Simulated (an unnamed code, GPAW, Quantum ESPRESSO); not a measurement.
# HfB2: valence-band photoemission

What would valence photoemission of HfB2 look like, and what sets its shape?

Calculated with the unnamed code, Quantum ESPRESSO 7.5 and GPAW 26.7.0; DFT, PBE, plane-wave PAW, default files, scalar-relativistic, in the first sound run; inputs show where later runs differ.

Report form: the programs' logs are mostly left out.

## 1. Starting point

The structure is hexagonal, space group P6/mmm (No. 191). Conventional cell: a = 3.140 Å, b = 3.140 Å, c = 3.480 Å, α = 90.00°, β = 90.00°, γ = 120.00°. Nearest to Hf lie 12 B at 2.51 Å. Nearest to B lie 3 B at 1.81 Å and 6 Hf at 2.51 Å. Farther neighbours are not listed.

## 2. Self-consistent run, DOS and bands

The base run gives the projected DOS, from which the spectra are built. The DOS is taken on a denser mesh than the density.

input.yaml

```yaml
crystal:
  lattice:
    - [3.14, 0.0, 0.0]
    - [-1.57, 2.7193197679, 0.0]
    - [0.0, 0.0, 3.48]
  atoms:
    - { symbol: Hf, position: [0.0, 0.0, 0.0] }
    - { symbol: B, position: [0.6666666667, 0.3333333333, 0.5] }
    - { symbol: B, position: [0.3333333333, 0.6666666667, 0.5] }
kpoints:
  mp_grid: { grid: [12, 12, 10] }
  band_path:
    path:
      - [[0.0, 0.0, 0.0], [0.5, 0.0, 0.0], [0.333333, 0.333333, 0.0], [0.0, 0.0, 0.0], [0.0, 0.0, 0.5], [0.5, 0.0, 0.5], [0.333333, 0.333333, 0.5], [0.0, 0.0, 0.5]]
      - [[0.5, 0.0, 0.5], [0.5, 0.0, 0.0]]
      - [[0.333333, 0.333333, 0.5], [0.333333, 0.333333, 0.0]]
    npoints: 10
scf:
  occupations: { method: fermi_dirac, width: 0.05 }
  n_extra_bands: 10
hamiltonian:
  xc: pbe
  pseudopotentials: { kind: paw }
output:
  forces: true
  stress: true
  dos:
    projected: true
    de: 0.05
    e_range: [-30, 12]
    nscf_kmesh: { grid: [24, 24, 18] }
  fatbands: true
```

The run is started by

```sh
> dft run input.yaml --threads 4 --pin off --max-ram 8192MiB --backend cpu --events-out ev --progress --plain --runs-dir out
```

Elapsed: 5.2 s, on 4 threads of AMD EPYC 7B13 (Zen 3), shared host; peak memory 0.54 GiB; 16 s of CPU time.

Numbers from this step:

* free energy: -16036.2168 eV
* energy at zero smearing: -16036.2154 eV
* smearing term TS: 0.002736 eV
* Fermi energy: 20.65 eV
* symmetry operations: 24
* pressure: 1.352 GPa
* zero of energy: Fermi level
* share of occupied states in no projected shell: 0.0011 of the occupied states in the window
* DOS at the Fermi level: 0.2638 states/eV/cell

Electronic bands along the path, in eV, zero at the Fermi level; # counts the bands kept:

| point | #9 | #10 | #11 | #12 | #13 | #14 | #15 | #16 |
| --- | --- | --- | --- | --- | --- | --- | --- | --- |
| Γ | -3.08 | -2.98 | -2.98 | -2.81 | 3.93 | 3.93 | 4.56 | 4.56 |
| halfway | -5.64 | -3.63 | -3.13 | -2.34 | 2.04 | 3.23 | 3.68 | 3.86 |
| M | -9.06 | -4.21 | -3.46 | -2.94 | 2.09 | 2.64 | 5.48 | 5.62 |
| halfway | -8.88 | -5.64 | -3.81 | -0.81 | -0.62 | 3.32 | 4.87 | 6.04 |
| K | -8.32 | -7.81 | -2.65 | -2.65 | 1.66 | 1.66 | 3.37 | 9.31 |
| halfway | -5.86 | -4.29 | -3.70 | -1.39 | 1.51 | 1.53 | 4.33 | 6.07 |
| Γ | -3.08 | -2.98 | -2.98 | -2.81 | 3.93 | 3.93 | 4.56 | 4.56 |
| halfway | -6.20 | -2.36 | -2.36 | 0.08 | 1.31 | 1.31 | 2.87 | 2.87 |
| A | -8.43 | -1.22 | -1.22 | 0.23 | 0.23 | 0.91 | 0.91 | 2.14 |
| halfway | -6.68 | -5.12 | -3.90 | -1.80 | 2.68 | 2.77 | 3.12 | 4.38 |
| L | -7.53 | -5.05 | -4.79 | -2.75 | 3.96 | 4.07 | 6.15 | 7.10 |
| halfway | -8.02 | -5.35 | -4.14 | -2.94 | 4.26 | 5.30 | 6.42 | 6.67 |
| H | -9.17 | -5.57 | -3.24 | -3.24 | 4.38 | 5.34 | 6.83 | 6.83 |
| halfway | -6.14 | -5.67 | -4.43 | -2.20 | 2.91 | 3.79 | 3.83 | 4.50 |
| A | -8.43 | -1.22 | -1.22 | 0.23 | 0.23 | 0.91 | 0.91 | 2.14 |
| jump to L | -7.53 | -5.05 | -4.79 | -2.75 | 3.96 | 4.07 | 6.15 | 7.10 |
| halfway | -8.93 | -4.37 | -3.39 | -3.36 | 1.33 | 4.61 | 5.87 | 6.69 |
| M | -9.06 | -4.21 | -3.46 | -2.94 | 2.09 | 2.64 | 5.48 | 5.62 |
| jump to H | -9.17 | -5.57 | -3.24 | -3.24 | 4.38 | 5.34 | 6.83 | 6.83 |
| halfway | -8.76 | -6.81 | -3.06 | -3.06 | 3.82 | 3.82 | 4.02 | 7.12 |
| K | -8.32 | -7.81 | -2.65 | -2.65 | 1.66 | 1.66 | 3.37 | 9.31 |

Of the projections kept (Hf s, Hf d, Hf f, B s, B p, not projected), the largest for each band there; the rest of the weight can lie on other orbitals:

| point | #9 | #10 | #11 | #12 | #13 | #14 | #15 | #16 |
| --- | --- | --- | --- | --- | --- | --- | --- | --- |
| Γ | Hf d 0.86 | B p 0.64 | B p 0.64 | B p 0.95 | Hf d 1.00 | Hf d 1.00 | Hf d 0.64 | Hf d 0.64 |
| M | B s 0.58 | Hf d 0.51 | B p 0.97 | Hf d 0.87 | B p 0.94 | Hf d 0.98 | Hf d 0.62 | Hf d 0.91 |
| K | B p 0.41 | B p 0.73 | Hf d 0.53 | Hf d 0.53 | Hf d 0.75 | Hf d 0.75 | Hf d 0.79 | B p 0.52 |
| Γ | Hf d 0.86 | B p 0.64 | B p 0.64 | B p 0.95 | Hf d 1.00 | Hf d 1.00 | Hf d 0.64 | Hf d 0.64 |
| A | B p 0.61 | B p 0.99 | B p 0.99 | Hf d 0.69 | Hf d 0.69 | Hf d 0.99 | Hf d 0.99 | Hf d 0.84 |
| L | B p 0.69 | B p 0.72 | Hf d 0.60 | B p 0.92 | B s 0.63 | Hf d 0.80 | Hf d 1.00 | Hf d 0.56 |

The DOS has structure finer than the step of the table below, so its rows give means over 2 eV, whole bins alone (the curve runs from -15.3 to 11.9 eV). Peaks (eV: height): total -11.8: 112; Hf 4f -11.8: 111; B 2p -3.8: 1.94, -3.0: 1.09, 7.5: 0.600, 10.9: 0.649; Hf 5d -3.8: 0.914, -3.0: 0.649, 4.4: 1.15, 6.4: 0.862; B 2s -11.9: 0.394, -10.4: 0.325, 6.5: 0.313, 7.4: 0.392.

* holds the states left over by the projection beside any projected weight of its own. DOS against E, zero at the Fermi level; means over each step; values in states/eV/cell:

| E (eV) | total | Hf 4f | B 2p | Hf 5d | B 2s | Hf 6s | Hf 6p* |
| --- | --- | --- | --- | --- | --- | --- | --- |
| -14 | 0.0447 | 0 | 0.00366 | 0.00107 | 0.0217 | 0.0176 | 5.2e-4 |
| -12 | 7.38 | 6.97 | 0.100 | 0.0442 | 0.199 | 0.0590 | 0.0161 |
| -10 | 0.571 | 0.0132 | 0.180 | 0.137 | 0.206 | 0.0196 | 0.0151 |
| -8 | 0.582 | 0.00591 | 0.295 | 0.109 | 0.141 | 0.0178 | 0.0137 |
| -6 | 0.845 | 0.00353 | 0.547 | 0.167 | 0.0735 | 0.0376 | 0.0167 |
| -4 | 1.56 | 0.00381 | 1.01 | 0.446 | 0.0357 | 0.0261 | 0.0346 |
| -2 | 0.894 | 0.00189 | 0.354 | 0.511 | 0.00503 | 0.00763 | 0.0141 |
| 0 | 0.339 | 7.0e-4 | 0.0925 | 0.237 | 0.00124 | 0.00247 | 0.00550 |
| 2 | 1.04 | 0.00165 | 0.283 | 0.661 | 0.0499 | 0.0136 | 0.0314 |
| 4 | 1.50 | 0.00110 | 0.302 | 0.981 | 0.114 | 0.0422 | 0.0631 |
| 6 | 1.73 | 9.4e-4 | 0.422 | 0.842 | 0.244 | 0.124 | 0.0952 |
| 8 | 1.61 | 6.4e-4 | 0.543 | 0.437 | 0.325 | 0.154 | 0.150 |
| 10 | 1.29 | 3.7e-4 | 0.472 | 0.201 | 0.218 | 0.147 | 0.255 |

This run's widths, added to any smearing of the DOS itself: Gaussian 0.15 eV, Lorentzian 0.2 eV. The intensity by binding energy, zero at the Fermi level; values in % of the maximum within 13 eV:

| binding energy (eV) | 21.2 eV | 40.8 eV | 250 eV | 1486.7 eV | 8047.8 eV |
| --- | --- | --- | --- | --- | --- |
| -1 | 0.804 | 0.331 | 0.00883 | 0.0123 | 0.0409 |
| 0 | 6.72 | 2.77 | 0.0125 | 0.0489 | 0.332 |
| 1 | 23.6 | 9.72 | 0.0211 | 0.151 | 1.16 |
| 2 | 46.5 | 18.9 | 0.0335 | 0.272 | 2.14 |
| 3 | 74.8 | 28.2 | 0.0507 | 0.300 | 2.34 |
| 4 | 83.8 | 31.0 | 0.0698 | 0.300 | 2.36 |
| 5 | 47.2 | 17.6 | 0.0700 | 0.170 | 1.21 |
| 6 | 29.5 | 11.3 | 0.0751 | 0.130 | 0.805 |
| 7 | 25.1 | 10.2 | 0.105 | 0.145 | 0.748 |
| 8 | 25.1 | 10.9 | 0.159 | 0.191 | 0.762 |
| 9 | 11.9 | 5.76 | 0.219 | 0.229 | 0.509 |
| 10 | 24.2 | 12.3 | 0.523 | 0.564 | 1.29 |
| 11 | - | 13.5 | 2.38 | 2.40 | 3.09 |
| 12 | - | 40.3 | 36.1 | 36.1 | 36.4 |
| 13 | - | 3.27 | 0.978 | 0.973 | 1.27 |
| 14 | - | 0.573 | 0.285 | 0.285 | 0.318 |
| 15 | - | 0.252 | 0.134 | 0.134 | 0.144 |

Maxima picked by a test of local sharpness, so broad peaks and shoulders can be missing; peaks within 0.45 eV of a curve's cut are left out. Valence peaks, by row:

| photon energy (eV) | binding energy (eV) | height (% of the maximum within 13 eV) | main shell | its share (%) |
| --- | --- | --- | --- | --- |
| 21.2 | 10.35 | 28.29 | Hf 5d | 46.46 |
| 21.2 | 7.7 | 25.58 | B 2p | 54.45 |
| 21.2 | 6.3 | 31.33 | B 2p | 60.15 |
| 21.2 | 3.8 | 100 | B 2p | 55.56 |
| 21.2 | 2.95 | 75.51 | Hf 5d | 51.36 |
| 40.8 | 11.8 | 100 | Hf 4f | 91.71 |
| 40.8 | 10.4 | 15.04 | Hf 5d | 38.82 |
| 40.8 | 6.35 | 12.16 | B 2p | 48.23 |
| 40.8 | 3.8 | 37.02 | Hf 5d | 50.76 |
| 40.8 | 2.95 | 28.51 | Hf 5d | 59.07 |
| 250 | 11.8 | 100 | Hf 4f | 99.94 |
| 1487 | 11.8 | 100 | Hf 4f | 99.94 |
| 8048 | 11.8 | 100 | Hf 4f | 99.41 |

Shapes are the site's partial DOS without matrix elements, which overweights lines from ligand s bands. The intensity by emission energy less the core level's binding energy, zero at the Fermi level; read off at these points; values in % of the unpolarised maximum:

| emission energy less the core level's binding energy (eV) | Hf L-beta5 | B K | B K, E along x | B K, E along y | B K, E along z |
| --- | --- | --- | --- | --- | --- |
| -15.0 | 10.8 | 0.0664 | 0.0794 | 0.0794 | 0.0403 |
| -14.0 | 14.2 | 0.141 | 0.176 | 0.176 | 0.0709 |
| -13.0 | 19.2 | 1.89 | 2.47 | 2.47 | 0.715 |
| -12.0 | 25.8 | 8.81 | 11.5 | 11.5 | 3.35 |
| -11.0 | 32.9 | 13.3 | 19.5 | 19.5 | 1.01 |
| -10.0 | 38.8 | 16.0 | 23.9 | 23.9 | 0.282 |
| -9.0 | 43.9 | 9.94 | 14.7 | 14.7 | 0.405 |
| -8.0 | 50.0 | 24.9 | 34.0 | 34.0 | 6.79 |
| -7.0 | 58.5 | 26.8 | 30.9 | 30.9 | 18.6 |
| -6.0 | 69.8 | 35.6 | 40.2 | 40.2 | 26.3 |
| -5.0 | 83.4 | 56.1 | 64.2 | 64.2 | 40.0 |
| -4.0 | 95.6 | 91.8 | 66.6 | 66.6 | 142 |
| -3.9 | 96.5 | 97.4 | 67.3 | 67.3 | 158 |
| -3.8 | 97.3 | 99.4 | 67.0 | 67.0 | 164 |
| -3.0 | 99.9 | 66.4 | 41.6 | 41.6 | 116 |
| -2.0 | 92.6 | 21.0 | 13.9 | 13.9 | 35.3 |
| -1.0 | 75.5 | 8.05 | 4.68 | 4.68 | 14.8 |
| 0.0 | 55.5 | 1.97 | 0.999 | 0.999 | 3.25 |
| 1.0 | 38.7 | 0.171 | 0.130 | 0.130 | 0.249 |

The spectra weight each projected shell by its atomic cross section (Dirac–Hartree–Slater) and angular factor, for linear light with the analyser at 10° from the polarisation. Broadening, on top of any smearing of the DOS itself: a Gaussian of 0.15 eV and a Lorentzian of 0.2 eV plus 0 times the binding energy (full widths), Fermi edge at 300 K. Curves are cut 10 eV under the photon energy, above any shell that the free atom's threshold puts out of reach, or at the lower edge of the window: 10.8 eV at 21.2 eV, 15.3 eV at 40.8 eV, 15.3 eV at 250 eV, 15.3 eV at 1486.7 eV and 15.3 eV at 8047.8 eV. A star in tables and legends marks shells that hold the states left over by the projection (0.1 % of the filled ones), a stand-in for orbitals that the files don't project on. Dipole terms alone, which is rough above 3 keV; no background, satellites or final-state effects.

How the area divides among the shells (%):

| shell | 21.2 eV | 40.8 eV | 250 eV | 1486.7 eV | 8047.8 eV |
| --- | --- | --- | --- | --- | --- |
| Hf 6s | 0.0 | 0.1 | 0.0 | 0.1 | 2.9 |
| Hf 5d | 47.3 | 39.9 | 0.1 | 3.2 | 20.7 |
| Hf 4f | 0.0 | 18.2 | 99.0 | 96.4 | 75.0 |
| B 2s | 5.1 | 12.6 | 0.7 | 0.3 | 0.9 |
| B 2p | 47.3 | 29.1 | 0.2 | 0.0 | 0.0 |

The DOS rests on a finite mesh, so a small value at the Fermi level is uncertain. At the Fermi level the DOS is 0.26 states/eV a cell, and on the broadened curves Hf 5d holds 71 % of the total there.

## 3. With spin–orbit coupling

This step: DFT, PBE, plane-wave PAW, default files, with spin-orbit coupling (unnamed code).

Spin–orbit coupling splits and shifts levels of heavy atoms, so the bands are solved again with spinors.

Edit input.yaml of step 2 so:

```diff
@@ -19,6 +19,6 @@
   occupations: { method: fermi_dirac, width: 0.05 }
-  n_extra_bands: 10
+  n_extra_bands: 20
 hamiltonian:
   xc: pbe
-  pseudopotentials: { kind: paw }
+  pseudopotentials: { kind: paw_fr }
 output:
@@ -31,2 +31,6 @@
     nscf_kmesh: { grid: [24, 24, 18] }
+    method: { smearing: { sigma: 0.08, scheme: gaussian } }
   fatbands: true
+magnetization:
+  noncollinear: true
+  spin_orbit: true
```

Elapsed: 43 s, on 4 threads; peak memory 1.1 GiB.

This step gave:

- free energy: -16054.8499 eV
- energy at zero smearing: -16054.8489 eV
- smearing term TS: 0.002157 eV
- Fermi energy: 20.64 eV
- pressure: 0.9772 GPa
- share of occupied states in no projected shell: 0.001 of the occupied states in the window
- DOS at the Fermi level: 0.3112 states/eV/cell

Electronic bands along the path, in eV, zero at the Fermi level; # counts the bands kept:

| point | #17 | #18 | #19 | #20 | #21 | #22 | #23 | #24 |
| --- | --- | --- | --- | --- | --- | --- | --- | --- |
| Γ | -2.83 | -2.83 | 3.81 | 3.81 | 3.98 | 3.98 | 4.51 | 4.51 |
| halfway | -2.34 | -2.34 | 2.03 | 2.03 | 3.22 | 3.22 | 3.68 | 3.68 |
| M | -2.94 | -2.94 | 2.07 | 2.07 | 2.65 | 2.65 | 5.37 | 5.37 |
| halfway | -0.84 | -0.84 | -0.59 | -0.59 | 3.31 | 3.31 | 4.88 | 4.88 |
| K | -2.62 | -2.62 | 1.57 | 1.57 | 1.75 | 1.75 | 3.38 | 3.38 |
| halfway | -1.39 | -1.39 | 1.47 | 1.47 | 1.58 | 1.58 | 4.32 | 4.32 |
| Γ | -2.83 | -2.83 | 3.81 | 3.81 | 3.98 | 3.98 | 4.51 | 4.51 |
| halfway | 0.06 | 0.06 | 1.26 | 1.26 | 1.39 | 1.39 | 2.73 | 2.73 |
| A | 0.16 | 0.16 | 0.26 | 0.26 | 0.78 | 0.78 | 1.11 | 1.11 |
| halfway | -1.80 | -1.80 | 2.59 | 2.59 | 2.83 | 2.83 | 3.16 | 3.16 |
| L | -2.77 | -2.77 | 3.95 | 3.95 | 4.06 | 4.06 | 6.11 | 6.11 |
| halfway | -2.93 | -2.93 | 4.24 | 4.24 | 5.30 | 5.30 | 6.33 | 6.33 |
| H | -3.04 | -3.04 | 4.38 | 4.38 | 5.32 | 5.32 | 6.78 | 6.78 |
| halfway | -2.20 | -2.20 | 2.90 | 2.90 | 3.74 | 3.74 | 3.88 | 3.88 |
| A | 0.16 | 0.16 | 0.26 | 0.26 | 0.78 | 0.78 | 1.11 | 1.11 |
| jump to L | -2.77 | -2.77 | 3.95 | 3.95 | 4.06 | 4.06 | 6.11 | 6.11 |
| halfway | -3.26 | -3.26 | 1.33 | 1.33 | 4.60 | 4.60 | 5.86 | 5.86 |
| M | -2.94 | -2.94 | 2.07 | 2.07 | 2.65 | 2.65 | 5.37 | 5.37 |
| jump to H | -3.04 | -3.04 | 4.38 | 4.38 | 5.32 | 5.32 | 6.78 | 6.78 |
| halfway | -2.92 | -2.92 | 3.73 | 3.73 | 3.83 | 3.83 | 4.12 | 4.12 |
| K | -2.62 | -2.62 | 1.57 | 1.57 | 1.75 | 1.75 | 3.38 | 3.38 |

Of the projections kept (Hf s, Hf d, Hf f, B s, B p, not projected), the largest for each band there; the rest of the weight can lie on other orbitals:

| point | #17 | #18 | #19 | #20 | #21 | #22 | #23 | #24 |
| --- | --- | --- | --- | --- | --- | --- | --- | --- |
| Γ | B p 0.94 | B p 0.94 | Hf d 0.99 | Hf d 0.99 | Hf d 0.91 | Hf d 0.91 | Hf d 0.72 | Hf d 0.72 |
| M | Hf d 0.87 | Hf d 0.87 | B p 0.94 | B p 0.94 | Hf d 0.98 | Hf d 0.98 | Hf d 0.72 | Hf d 0.72 |
| K | Hf d 0.52 | Hf d 0.52 | Hf d 0.76 | Hf d 0.76 | Hf d 0.74 | Hf d 0.74 | Hf d 0.79 | Hf d 0.79 |
| Γ | B p 0.94 | B p 0.94 | Hf d 0.99 | Hf d 0.99 | Hf d 0.91 | Hf d 0.91 | Hf d 0.72 | Hf d 0.72 |
| A | Hf d 0.69 | Hf d 0.69 | Hf d 0.71 | Hf d 0.71 | Hf d 0.96 | Hf d 0.96 | Hf d 0.99 | Hf d 0.99 |
| L | B p 0.91 | B p 0.91 | B s 0.62 | B s 0.62 | Hf d 0.80 | Hf d 0.80 | Hf d 0.98 | Hf d 0.98 |

The DOS has structure finer than the step of the table below, so its rows give means over 2 eV, whole bins alone (the curve runs from -30.0 to 11.9 eV). Peaks (eV: height): total -28.7: 7.68, -12.7: 29.8, -10.9: 41.7; Hf 4f -12.7: 29.4, -10.9: 41.0; B 2p -5.6: 0.894, -3.8: 1.73, -3.0: 1.25, 7.5: 0.625; Hf 5d 5.0: 1.12, 5.6: 1.01, 6.0: 0.902, 6.5: 0.945; B 2s -11.3: 0.345, 7.5: 0.412, 8.1: 0.352, 8.4: 0.334.

* holds the states left over by the projection beside any projected weight of its own. DOS against E, zero at the Fermi level; means over each step; 7 of 8 lines; values in states/eV/cell:

| E (eV) | total | Hf 4f | B 2p | Hf 5d | B 2s | Hf 6s | Hf 6p* |
| --- | --- | --- | --- | --- | --- | --- | --- |
| -28 | 2.00 | 4.7e-5 | 0.0556 | 0.0113 | 0.0120 | 0.00511 | 0 |
| -26 | 0 | 0 | 0 | 0 | 0 | 0 | 0 |
| -24 | 0 | 0 | 0 | 0 | 0 | 0 | 0 |
| -22 | 0 | 0 | 0 | 0 | 0 | 0 | 0 |
| -20 | 0 | 0 | 0 | 0 | 0 | 0 | 0 |
| -18 | 0 | 0 | 0 | 0 | 0 | 0 | 0 |
| -16 | 0 | 0 | 0 | 0 | 0 | 0 | 0 |
| -14 | 0.0463 | 3.5e-4 | 0.00377 | 0.00111 | 0.0224 | 0.0181 | 5.7e-4 |
| -12 | 3.99 | 3.58 | 0.0967 | 0.0461 | 0.202 | 0.0580 | 0.0165 |
| -10 | 3.96 | 3.40 | 0.186 | 0.136 | 0.204 | 0.0200 | 0.0154 |
| -8 | 0.581 | 0.00773 | 0.294 | 0.108 | 0.139 | 0.0180 | 0.0138 |
| -6 | 0.848 | 0.00406 | 0.549 | 0.168 | 0.0738 | 0.0371 | 0.0168 |
| -4 | 1.54 | 0.00410 | 1.00 | 0.440 | 0.0351 | 0.0260 | 0.0350 |
| -2 | 0.905 | 0.00203 | 0.363 | 0.512 | 0.00528 | 0.00772 | 0.0151 |
| 0 | 0.351 | 7.7e-4 | 0.0964 | 0.244 | 0.00121 | 0.00254 | 0.00569 |
| 2 | 1.03 | 0.00170 | 0.280 | 0.655 | 0.0492 | 0.0133 | 0.0314 |
| 4 | 1.50 | 0.00114 | 0.302 | 0.971 | 0.115 | 0.0423 | 0.0640 |
| 6 | 1.73 | 9.7e-4 | 0.423 | 0.840 | 0.248 | 0.125 | 0.0983 |
| 8 | 1.60 | 6.5e-4 | 0.535 | 0.442 | 0.322 | 0.151 | 0.154 |
| 10 | 1.31 | 3.9e-4 | 0.476 | 0.207 | 0.217 | 0.145 | 0.262 |

The two runs compared:

| quantity | this run | base run | difference |
| --- | --- | --- | --- |
| DOS at the Fermi level (states/eV/cell) | 0.3112 | 0.2638 | 0.0474 |

(Continued in part 2 of 3.)

[Logs are printed without paths, hosts, clocks, repeated set-up lines and the standing remarks that a program may print on its own settings, such as how far it seeks lower states.]

[Hosts, paths, dates, database ids (printed as entryN), source tags and the programs' standing remarks are cut or masked in the printed files.]

[Maps of the electrostatic potential energy from the unnamed code leave out the sawtooth potential of an applied field or a dipole correction, so their vacuum need not be flat; work functions include it.]

[Peak lists hold at most the 14 tallest peaks of each spectrum; further lines can be left out.]
